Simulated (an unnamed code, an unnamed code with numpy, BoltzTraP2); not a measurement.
## GaP: |S| of electrons against n = N_ionised, fitted and tested on a withheld row

System: GaP, 1 Ga and 1 P in the cell, space group F-43m. Cell as run: a = 3.812, b = 3.812, c = 3.812 Å, angles 60.0, 60.0, 60.0°, 2 atoms. From the study “GaP: polar coupling, polarons and model mobilities”.

Method: DFT LDA, scalar-relativistic, plane waves, PAW (unnamed code). Settings shared by all rows: cutoff 420 eV. The relaxation-time mobilities include in-scattering, computed again from the inputs after a first pass without it. The continuum model cannot tell whether a carrier traps itself on a few atoms, as holes do in many halides and oxides. Two models stand side by side: the polaron model dresses the carrier and counts polar modes alone, while the relaxation-time model keeps the bare mass and adds acoustic and impurity scattering, so their mobilities need not agree. Hellwarth's formula also reads low where kT is well under the phonon energy, by about 3kT/2ħω. These are closed-form models on parabolic, isotropic bands, good for trends.

Parabolic valleys; elastic rates added, polar scattering with in-scattering (Rode's ladder).

Computed values, one withheld:

| n = N_ionised (cm⁻³) | \|S\| of electrons (μV/K) |
| --- | --- |
| 1.000e15 | 1068 |
| 1.000e16 | 874 |
| 1.000e17 | 689 |
| 1.000e18 | ? |
| 1.000e19 | 335 |
| 1.000e20 | 145 |

What |S| of electrons should the row at n = N_ionised = 1.000e18 cm⁻³ hold? Fit a suitable law to the other rows.

**Law.** For a non-degenerate semiconductor the Seebeck coefficient moves by (k/e) ln 10 = 198 μV/K for each decade of carriers, a straight line in log10 n. Only rows with |S| over 200 μV/K (a picked bound, near the onset of degeneracy) and past any maximum of |S| are used. In symbols, S = c0 + c1 log10 n, with |S| of electrons in μV/K.

**Fit.** Least squares on 4 rows: the means are 16.75 for log10 n and 741.5 for the value; the sums about the means are Sxx = 8.75 and Sxy = -1598.5. So c1 = Sxy/Sxx = -182.69 and c0 = 741.5 − c1 × 16.75 = 3801.49.

| n = N_ionised (cm⁻³) | log10 n | computed | fit | computed − fit |
| --- | --- | --- | --- | --- |
| 1.000e15 | 15 | 1068 | 1061.1 | 6.9 |
| 1.000e16 | 16 | 874 | 878.4 | -4.4 |
| 1.000e17 | 17 | 689 | 695.8 | -6.8 |
| 1.000e19 | 19 | 335 | 330.4 | 4.6 |

The slope is -183 μV/K a decade, 92 % of the non-degenerate 198.

**Prediction.** At n = N_ionised = 1.000e18 cm⁻³, log10 n = 18, so the law predicts 513.1 μV/K. The computed value is 518 μV/K, 4.9 above the prediction (1.0 % of it). The row lies between fitted rows, so this is an interpolation. The miss is about equal to the rms residual of the fit, 5.8.

Measured cost of this study's runs, whether or not they are used above (GaP, 2 atoms), all on 2 threads of Arm Neoverse N1, shared host:

| program | run | level | k-mesh | cutoff | dense mesh | runs | wall time |
| --- | --- | --- | --- | --- | --- | --- | --- |
| unnamed code | SCF | LDA | 6×6×6 | 420 eV | – | 1 | 1.1 s |
| unnamed code | cell relaxation | LDA | 8×8×8 | 420 eV | – | 2 | 3.9 to 9.5 s each |
| unnamed code | SCF, dense-mesh levels and bands, from a saved state | LDA | 8×8×8 | 420 eV | 22×22×22 | 1 | 15 s |
| unnamed code | SCF and states at listed k-points, from a saved state | LDA | 8×8×8 | 420 eV | – | 3 | 2.8 to 9.9 s each |
| BoltzTraP2 | BoltzTraP2 interpolation and integration | LDA | – | – | 22×22×22 | 1 | 8.5 s |
| unnamed code | SCF and states at listed k-points | LDA | 8×8×8 | 420 eV | – | 4 | 3 to 5.2 s each |
| unnamed code | SCF | LDA | 8×8×8 | 420 eV | – | 1 | 4.2 s |
| unnamed code | SCF | LDA, spin-orbit | 8×8×8 | 420 eV | – | 1 | 12 s |
| unnamed code | relaxation of atoms and states at listed k-points | LDA | 8×8×8 | 420 eV | – | 2 | 16 s each |
| unnamed code | DFPT phonons | LDA | 8×8×8 | 420 eV | – | 1 | 43 s |

[Hosts, paths, dates, database ids (printed as entryN), source tags and the programs' standing remarks are cut or masked in the printed files.]
